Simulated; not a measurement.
## CaMgBr4 (model structure): convergence and level of theory in optics

How far do the settings move the optical read-outs of CaMgBr4 (model structure)? The structure is a model built here, which may or may not match a known phase. It was built so: 1 of the 2 Ca atoms of the cell replaced by Mg in the P4_2/mnm structure of CaBr2.

Main program and level: unnamed code; DFT, PBE, plane-wave PAW, default files, scalar-relativistic, independent-particle optical response without local fields.

**1. The starting structure**

It takes space group Cmmm (No. 65, orthorhombic). The conventional cell has a = 9.264 Å, b = 9.264 Å, c = 4.214 Å, α = 90.00°, β = 90.00°, γ = 90.00°. Nearest to Br lie 2 Ca at 2.79 Å and 1 Mg at 2.80 Å. Br has 2 Mg at 2.79 Å and 1 Ca at 2.80 Å nearest. Ca has 6 Br at 2.79 to 2.80 Å nearest. Mg has 6 Br at 2.79 to 2.80 Å nearest. 1 of the 2 Ca atoms of the cell replaced by Mg in the P4_2/mnm structure of CaBr2. Farther neighbours and most contacts between anions are not listed.

**2. Relaxation**

Spectra hang on bond lengths, so the cell is first brought to its minimum.

This step: DFT, PBE, plane-wave PAW, default files, scalar-relativistic, relaxation.

Input file input.yaml:

```yaml
crystal:
  lattice:
    - [6.55036521, 0.0, 0.0]
    - [0.0, 6.55036521, 0.0]
    - [0.0, 0.0, 4.21404264]
  atoms:
    - { symbol: Br, position: [0.19771902, 0.80228098, 0.5] }
    - { symbol: Br, position: [0.30228098, 0.30228098, 0.0] }
    - { symbol: Br, position: [0.69771902, 0.69771902, 0.0] }
    - { symbol: Br, position: [0.80228098, 0.19771902, 0.5] }
    - { symbol: Ca, position: [0.0, 0.0, 0.0] }
    - { symbol: Mg, position: [0.5, 0.5, 0.5] }
kpoints:
  mp_grid: { grid: [4, 4, 5] }
scf:
  occupations: { method: fermi_dirac, width: 0.05 }
hamiltonian:
  xc: pbe
  pseudopotentials: { kind: paw }
output:
  forces: true
  stress: true
relax:
  f_tol: 0.02
  max_steps: 50
  cell: {}
```

Started as:

```
$ dft run input.yaml --threads 2 --pin off --max-ram 5120MiB --backend cpu --events-out ev --progress --plain --runs-dir out
```

Numbers of over 12 decimals in the logs are rounded to 6 here.

The program printed:

```text
Engine: dft, aarch64-unknown-linux-gnu
Pseudopotentials: kind: paw
Pseudopotential: Br, paw, valence charge 7, recommended cutoff 420 eV (normal), Br.paw
Pseudopotential: Ca, paw, valence charge 10, recommended cutoff 420 eV (normal), Ca.paw
Pseudopotential: Mg, paw, valence charge 10, recommended cutoff 420 eV (normal), Mg.paw
Functional definition: PBE
  parameter kappa = 0.804
[...]
cell:  # Å, volume = 185.3116 Å³
    - [6.676794, 0.011082, 0]
    - [0.011082, 6.676794, 0]
    - [0, 0, 4.156884]
  atoms:
    - { symbol: Br, position: [0.209887, 0.790113, 0.500000] }
    - { symbol: Br, position: [0.313376, 0.313376, 0] }
    - { symbol: Br, position: [0.686624, 0.686624, 0] }
    - { symbol: Br, position: [0.790113, 0.209887, 0.500000] }
    - { symbol: Ca, position: [-5.241397646494617e-19, -2.4634568938524746e-18, 0] }
    - { symbol: Mg, position: [0.500000, 0.500000, 0.500000] }
[key lines of the parts left out:]
SCF converged after 5 iterations
Free energy (F): -14883.771011 eV
Fermi energy:    4.015476 eV
P = ⅓ Tr σ = 0.0099 GPa (0.099 kbar)
```

It took 36 s on 2 threads of Arm Neoverse N1, shared host; peak memory 0.46 GiB; 70 s of CPU time.

Step by step:

```csv
step,energy less that of the first step (eV),largest force component (eV/Å),pressure (GPa),volume (Å³)
1,0.0000,0.6031,1.03,180.81
2,-0.1134,0.4074,-0.12,186.91
3,-0.1951,0.0375,-0.19,186.10
4,-0.1966,0.0226,-0.06,185.46
5,-0.1974,0.0073,0.04,185.06
6,-0.1976,0.0018,0.01,185.31
7*,-0.1978,0.0018,0.01,185.31
```

Relaxation steps marked * repeat the geometry before them on a plane-wave basis chosen anew for their cell, so energy and pressure can jump there.

The run keeps the 8 symmetry operations that it works with, so distortions that break them were not tested.

```csv
"conventional cell, symmetrised",before,after,change
a (Å),9.264,9.427,+1.8 %
b (Å),9.264,9.458,+2.1 %
c (Å),4.214,4.157,-1.4 %
volume (Å³/atom),30.14,30.89,+2.5 %
```

The atoms that moved most (Å, as changes of fractional coordinates times the final cell):

```csv
atom,dx,dy,dz,length
Br1,0.081,-0.081,0.000,0.115
Br4,-0.081,0.081,0.000,0.115
Br3,-0.074,-0.074,0.000,0.105
Br2,0.074,0.074,0.000,0.105
```

The relaxed structure:

```xyz
6
Lattice="6.6768 0.0111 0.0000 0.0111 6.6768 0.0000 0.0000 0.0000 4.1569" Properties=species:S:1:pos:R:3 pbc="T T T"
Br    1.4101    5.2777    2.0784
Br    2.0958    2.0958    0.0000
Br    4.5921    4.5921    0.0000
Br    5.2777    1.4101    2.0784
Ca    0.0000    0.0000    0.0000
Mg    3.3439    3.3439    2.0784
```

The relaxation ends with a largest force component of 0.0018 eV/Å and a pressure of 0.01 GPa.

**3. Spectrum**

With the density converged, the vertical transitions are summed over the zone.

This step: DFT, PBE, plane-wave PAW, default files, scalar-relativistic, independent-particle optical response without local fields.

Input file input.yaml:

```yaml
crystal:
  lattice:
    - [6.6767943564, 0.0110816164, 0.0]
    - [0.0110816164, 6.6767943564, 0.0]
    - [0.0, 0.0, 4.1568835396]
  atoms:
    - { symbol: Br, position: [0.209887289, 0.790112711, 0.5] }
    - { symbol: Br, position: [0.3133759295, 0.3133759295, 0.0] }
    - { symbol: Br, position: [0.6866240705, 0.6866240705, 0.0] }
    - { symbol: Br, position: [0.790112711, 0.209887289, 0.5] }
    - { symbol: Ca, position: [0.0, 0.0, 0.0] }
    - { symbol: Mg, position: [0.5, 0.5, 0.5] }
kpoints:
  mp_grid: { grid: [4, 4, 6] }
scf:
  occupations: { method: fixed }
hamiltonian:
  xc: pbe
  pseudopotentials: { kind: paw }
output:
  optics:
    e_range: [0, 25]
    de: 0.05
    sigma: 0.1
    nscf_kmesh: { grid: [4, 4, 6] }
    bands: auto
```

The program printed:

```text
[...]
Crystal: 6 atoms, lattice volume = 185.312 Å³
Basis set: ecut = 420 eV, 3589 PW (Γ)
Bands: 30, of which v1, the nominal top of the filled ones, is band 24 counted from 1 (23 counted from 0)
[...]
k-points: 28 of 96
[...]
SCF 1 converged in 9 iterations: F = -14883.771591 eV  dr2 = 2.58e-12
[...]
SCF converged after 9 iterations
Free energy (F): -14883.771591 eV
[...]
Fermi energy:    2.326761 eV
[...]
(head of the table of spectra)
# eps_inf(xx yy zz) = 3.627445 3.627445 3.718747
# eps_inf_bands = all
# eps_inf_summed_bands(xx yy zz) = 3.619505 3.619505 3.710932
# eps_inf_completed(xx yy zz) = 3.627445 3.627445 3.718747
# k_sum = mesh_cells
# eps2_relative_error = 0.0016
# eps_inf_relative_error = 0.0037
# f_sum_n_eff(xx yy zz) = 37.740567 37.740567 37.771505 of n_electrons = 48.000000
# f_sum_n_eff_momentum_only(xx yy zz) = 36.714673 36.714673 36.659936
# n_bands = 121
# n_bands_set_by = photon_energy
# valid_up_to_ev = 33.448557
# evaluated_top_ev = 111.500000
# all_electron_strengths = true
# band_completion = completed
# lanczos_steps = 7
# wanted_up_to_ev = 27.750000
# change_inside_cells = 0.0002 (estimated)
```

Run time: 2.9 min. Hardware: 2 threads; peak memory 1.6 GiB.

This step gave:

* electronic dielectric constant ε∞, mean over x, y and z (by symmetry where fewer were run): 3.658
* absorption onset, first axis (α over 10⁴ cm⁻¹, or the direct gap if that lies higher): 3.694 eV
* main peak of Im epsilon, first axis: 6.772 eV
* centre of weight of the strongest loss peak in the window: 18.15 eV
* photocurrent from vertical transitions in a film 500 nm thick on a perfect mirror (two passes), AM1.5G, no front reflection, all carriers collected: 0.2232 mA/cm²
* least direct gap on the mesh: 3.361 eV
* bands summed: 121
* spectra valid up to: 33.45 eV
* program's estimate of the k-sum error in Im epsilon: 0.16 %
* electrons in the f-sum: 37.74

The Im ε has structure finer than the step of the table below, so its rows give means over 1 eV, whole bins alone (the curve runs from 0 to 25 eV). Peaks (eV: height): E ∥ x or y 5.8: 4.77, 6.8: 6.06, 9.6: 4.14; E ∥ z 5.8: 6.98, 7.4: 6.63, 10.4: 4.12.

The Im ε by photon energy; means over each step:

```csv
photon energy (eV),E ∥ x or y,E ∥ z
3,4.0e-4,0
4,0.364,0.118
5,1.43,1.48
6,4.19,4.70
7,5.20,5.54
8,4.23,5.07
9,3.42,3.76
10,3.73,3.52
11,2.97,3.21
12,2.25,1.88
13,1.57,1.28
14,1.11,0.999
15,0.917,0.765
16,0.767,0.749
17,0.622,0.651
18,0.527,0.552
19,0.451,0.404
20,0.339,0.316
21,0.289,0.254
22,0.204,0.220
23,0.172,0.150
24,0.145,0.147
```

**4. Static response on the run's mesh, 3×3×4**

Perturbation theory gives the static response with local fields and the functional's kernel, and it needs no empty bands.

This step: DFT, PBE, plane-wave PAW, default files, scalar-relativistic, static field response by perturbation theory with local fields.

Edit input.yaml of step 3 so:

```diff
@@ -13,3 +13,3 @@
 kpoints:
-  mp_grid: { grid: [4, 4, 6] }
+  mp_grid: { grid: [3, 3, 4] }
 scf:
@@ -19,8 +19,3 @@
   pseudopotentials: { kind: paw }
-output:
-  optics:
-    e_range: [0, 25]
-    de: 0.05
-    sigma: 0.1
-    nscf_kmesh: { grid: [4, 4, 6] }
-    bands: auto
+dielectric:
+  field_mesh: kpoints
```

The program printed:

```text
[...]
Crystal: 6 atoms, lattice volume = 185.312 Å³
Basis set: ecut = 420 eV, 3589 PW (Γ), exchange–correlation on 90×90×60 points (8 copies of the dense FFT grid, shifted against one another)
Bands: 30, of which v1, the nominal top of the filled ones, is band 24 counted from 1 (23 counted from 0)
[...]
k-points: 19 of 36 (irreducible under 1 space group operation, time reversal used)
[...]
SCF 1 converged in 8 iterations: F = -14883.768698 eV  dr2 = 4.69e-11
[...]
DFPT response loops at Γ: preconditioner auto → Resta (q_TF=auto, 2.178 Å⁻¹)  ε∞=4.2 (no band partly filled); β = 1.00, the filter's whole step (`scf.mixing.beta` (0.50) is not read by the response loops at its default; to damp them type it under 1.00, their step now; it binds the ground state too); Broyden in place of MSR1
[...]
SCF converged after 8 iterations
Free energy (F): -14883.768698 eV
[...]
Fermi energy:    2.327400 eV
[...]
ε∞ (high-frequency dielectric tensor):
[...]
```

Wall time 56 s (2 threads); peak memory 0.68 GiB; 1.8 min of CPU time.

Read-outs, printed or worked out from the files:

```
electronic dielectric constant ε∞, mean over x, y and z (by symmetry where fewer were run) : 3.327
```

ε∞ with local fields:

```
 3.31 -0.03  0.00
-0.03  3.31  0.00
 0.00  0.00  3.37
```

Diagonal elements. Born, by row:

```csv
atom,Z*xx (e),Z*yy (e),Z*zz (e)
Br1,-1.202,-1.202,-1.231
Br2,-1.15,-1.15,-1.307
Br3,-1.15,-1.15,-1.307
Br4,-1.202,-1.202,-1.231
Ca5,2.406,2.406,2.493
Mg6,2.298,2.298,2.584
```

Mean Born charges are Br -1.21, Ca +2.43 and Mg +2.39, against formal valences of -1, +2 and +2. The largest lies a little above its ionic value.

**5. Functional r2SCAN**

The geometry of step 3 again, with the functional and the cutoff changed.

One rung up from the GGA: a meta-GGA.

This step: DFT, r2SCAN, plane-wave PAW, default files, scalar-relativistic, independent-particle optical response without local fields.

Edit input.yaml of step 4 so:

```diff
@@ -13,3 +13,3 @@
 kpoints:
-  mp_grid: { grid: [3, 3, 4] }
+  mp_grid: { grid: [4, 4, 6] }
 scf:
@@ -17,5 +17,10 @@
 hamiltonian:
-  xc: pbe
+  xc: r2scan
   pseudopotentials: { kind: paw }
-dielectric:
-  field_mesh: kpoints
+output:
+  optics:
+    e_range: [0, 25]
+    de: 0.05
+    sigma: 0.1
+    nscf_kmesh: { grid: [4, 4, 6] }
+    bands: auto
```

Total energies of two functionals don't compare. The cutoff isn't typed and follows the default for these files.

The program printed:

```text
[...]
Crystal: 6 atoms, lattice volume = 185.312 Å³
Basis set: ecut = 500 eV, 4743 PW (Γ), exchange–correlation on 200×200×128 points (64 copies of the dense FFT grid, shifted against one another)
Bands: 30, of which v1, the nominal top of the filled ones, is band 24 counted from 1 (23 counted from 0)
[...]
k-points: 28 of 96
[...]
SCF 1 converged in 9 iterations: F = -14931.306101 eV  dr2 = 6.48e-12
[...]
SCF converged after 9 iterations
Free energy (F): -14931.306101 eV
[...]
Fermi energy:    1.959452 eV
[...]
(head of the table of spectra)
# eps_inf(xx yy zz) = 3.292179 3.292179 3.371285
# eps_inf_bands = all
# eps_inf_summed_bands(xx yy zz) = 3.284661 3.284661 3.363879
# eps_inf_completed(xx yy zz) = 3.292179 3.292179 3.371285
# k_sum = mesh_cells
# eps2_relative_error = 0.0016
# eps_inf_relative_error = 0.0037
# f_sum_n_eff(xx yy zz) = 39.635529 39.635529 39.666871 of n_electrons = 48.000000
# f_sum_n_eff_momentum_only(xx yy zz) = 35.054018 35.054018 35.002978
# n_bands = 121
# n_bands_set_by = photon_energy
# valid_up_to_ev = 34.970055
# evaluated_top_ev = 116.200000
# all_electron_strengths = true
# band_completion = completed
# lanczos_steps = 7
# wanted_up_to_ev = 29.000000
# change_inside_cells = 0.0001 (estimated)
```

Elapsed: 5.2 min, on 2 threads; peak memory 2.1 GiB; 10 min of CPU time.

This step gave:

| Quantity | Value |
| --- | --- |
| electronic dielectric constant ε∞, mean over x, y and z (by symmetry where fewer were run) | 3.319 |
| absorption onset, first axis (α over 10⁴ cm⁻¹, or the direct gap if that lies higher) | 4.433 eV |
| main peak of Im epsilon, first axis | 7.521 eV |
| centre of weight of the strongest loss peak in the window | 18.99 eV |
| least direct gap on the mesh | 4.083 eV |
| spectra valid up to | 34.97 eV |
| electrons in the f-sum | 39.64 |

The Im ε, E ∥ x or y has structure finer than the step of the table below, so its rows give means over 0.5 eV, whole bins alone (the curve runs from 0 to 25 eV). Peaks (eV: height): base run 5.75: 4.77, 6.75: 6.06, 9.55: 4.14; functional r2SCAN 6.35: 4.10, 7.50: 5.43, 8.35: 4.88, 10.25: 3.96.

The runs together, line E ∥ x or y. Table of Im ε, E ∥ x or y by photon energy; means over each step:

```csv
photon energy (eV),base run,functional r2SCAN
3.0,0,0
3.5,0.0334,0
4.0,0.410,9.1e-4
4.5,0.620,0.163
5.0,1.44,0.403
5.5,3.13,0.735
6.0,4.21,2.28
6.5,4.89,3.91
7.0,5.23,3.65
7.5,4.89,5.01
8.0,4.35,4.33
8.5,3.18,4.66
9.0,3.40,3.58
9.5,3.94,3.14
10.0,3.67,3.56
10.5,3.42,3.75
11.0,3.02,3.36
11.5,2.49,3.23
12.0,2.27,2.59
12.5,1.83,2.37
13.0,1.63,2.01
13.5,1.25,1.69
14.0,1.11,1.47
14.5,0.983,1.16
15.0,0.925,1.05
15.5,0.829,0.958
16.0,0.776,0.915
16.5,0.685,0.816
17.0,0.615,0.761
17.5,0.585,0.676
18.0,0.520,0.613
18.5,0.481,0.558
19.0,0.452,0.498
19.5,0.412,0.461
20.0,0.332,0.450
20.5,0.303,0.413
21.0,0.295,0.329
21.5,0.248,0.302
22.0,0.200,0.298
22.5,0.180,0.252
23.0,0.174,0.201
23.5,0.160,0.177
24.0,0.143,0.173
24.5,0.153,0.163
```

ε∞ goes from 3.66 to 3.32, the least direct gap goes from 3.36 to 4.08 eV, the onset goes from 3.69 to 4.43 eV and the main peak goes from 6.77 to 7.52 eV, at 1.8 times the base run's time.

**6. A changed input**

In this try the input is made faulty on purpose, to show what that does.

This step: DFT, PBE, plane-wave PAW, default files, scalar-relativistic, independent-particle optical response without local fields.

Edit input.yaml of step 5 so:

```diff
@@ -13,7 +13,8 @@
 kpoints:
-  mp_grid: { grid: [4, 4, 6] }
+  mp_grid: { grid: [1, 1, 1] }
 scf:
   occupations: { method: fixed }
+  max_iter: 80
 hamiltonian:
-  xc: r2scan
+  xc: pbe
   pseudopotentials: { kind: paw }
```

The program printed:

```text
[...]
Crystal: 6 atoms, lattice volume = 185.312 Å³
Basis set: ecut = 420 eV, 3589 PW (Γ)
Bands: 30, of which v1, the nominal top of the filled ones, is band 24 counted from 1 (23 counted from 0)
Symmetry: 8 space group operations
[...]
k-points: 1
[...]
SCF iter   1: F=—  HF=-14879.553773 eV  |F-HF|=—  |Δ(HF+E_count)|=         —  Δρ=1.24e-2  dr2=4.30e-1  ethr=1.77e-3  ⟨swp⟩=5.0  Hψ=128  notcnv=0  defer=3
[...]
SCF iter  11: F=-14879.520341 eV  HF=-14879.520341 eV  |F-HF|=0.00e0  |Δ(HF+E_count)|=  1.09e-11  Δρ=1.87e-8  dr2=8.55e-13  ethr=1.00e-12  ⟨swp⟩=2.0  Hψ=58  notcnv=0
SCF 1 converged in 11 iterations: F = -14879.520341 eV  dr2 = 8.55e-13
[...]
NSCF: frozen V_eff on 28 k-points
[...]
output.optics: what the bands over the 121 summed would add to eps1, eps2 and the energy-loss function is held between a lower and an upper bound (7 Lanczos steps). eps1, eps2 and their loss function (loss_summed_bands) are given on every row as the summed bands alone make them. Along an axis, on a row where the two bounds hold the loss function to about 1 % of the greater of itself and 0.5 % of |1/eps|, its cell (loss_completed) is given, with the completed eps1 and eps2 that it is formed of (a cell that is left empty reads nan in the table and null in the record). The two bounds hold it so along every axis on all 501 rows up to 25.000 eV. [rest of the remark cut]
SCF converged after 11 iterations
Free energy (F): -14879.520341 eV
[...]
Internal energy: -14879.520341 eV  (E = F + TS)
E sigma→0 (E₀):  -14879.520341 eV
Fermi energy:    2.631610 eV
[...]
--- Band table (eV) ---
  k-point 0: bands = [... 20 lower, 2.0460, 2.3076, 2.3079, 2.6316, 5.8206, 7.0023, 7.9308, 7.9452, ... 2 higher]
```

Wall time 2.8 min (2 threads); peak memory 1.6 GiB; 5.5 min of CPU time.

The column dr2 measures how far the density is from self-consistency, as an energy; F and HF (Harris–Foulkes) agree once it is small.

The run finished. A setting was moved off its sound value on purpose, so it serves as a test and not as the result.

The fault put into the input: one k-point for a small cell (kpoints.mp_grid.grid = [1, 1, 1]).

The base run's input doesn't have this fault.

ε∞ goes from 3.66 to 3.80, the least direct gap goes from 3.36 to 3.19 eV, the onset goes from 3.69 to 3.53 eV and the main peak goes from 6.77 to 6.53 eV, at about the same cost.

The Im ε, E ∥ x or y has structure finer than the step of the table below, so its rows give means over 1 eV, whole bins alone (the curve runs from 0 to 25 eV). Peaks (eV: height): sound run 5.8: 4.77, 6.8: 6.06, 9.6: 4.14; this run 5.6: 4.89, 6.5: 6.28, 7.2: 5.40, 9.4: 4.19.

The runs together, line E ∥ x or y. Im ε, E ∥ x or y against photon energy; means over each step:

```csv
photon energy (eV),sound run,this run
2,0,0
3,4.0e-4,0.00564
4,0.364,0.490
5,1.43,2.35
6,4.19,4.65
7,5.20,5.20
8,4.23,4.05
9,3.42,3.70
10,3.73,3.67
11,2.97,2.88
12,2.25,2.14
13,1.57,1.49
14,1.11,1.07
15,0.917,0.876
16,0.767,0.730
17,0.622,0.596
18,0.527,0.508
19,0.451,0.427
20,0.339,0.321
21,0.289,0.276
22,0.204,0.194
23,0.172,0.167
24,0.145,0.136
```

(Continued in part 2 of 2.)

[Logs are printed without paths, hosts, clocks, repeated set-up lines and the standing remarks that a program may print on its own settings, such as how far it seeks lower states.]

[Hosts, paths, dates, database ids (printed as entryN), source tags and the programs' standing remarks are cut or masked in the printed files.]
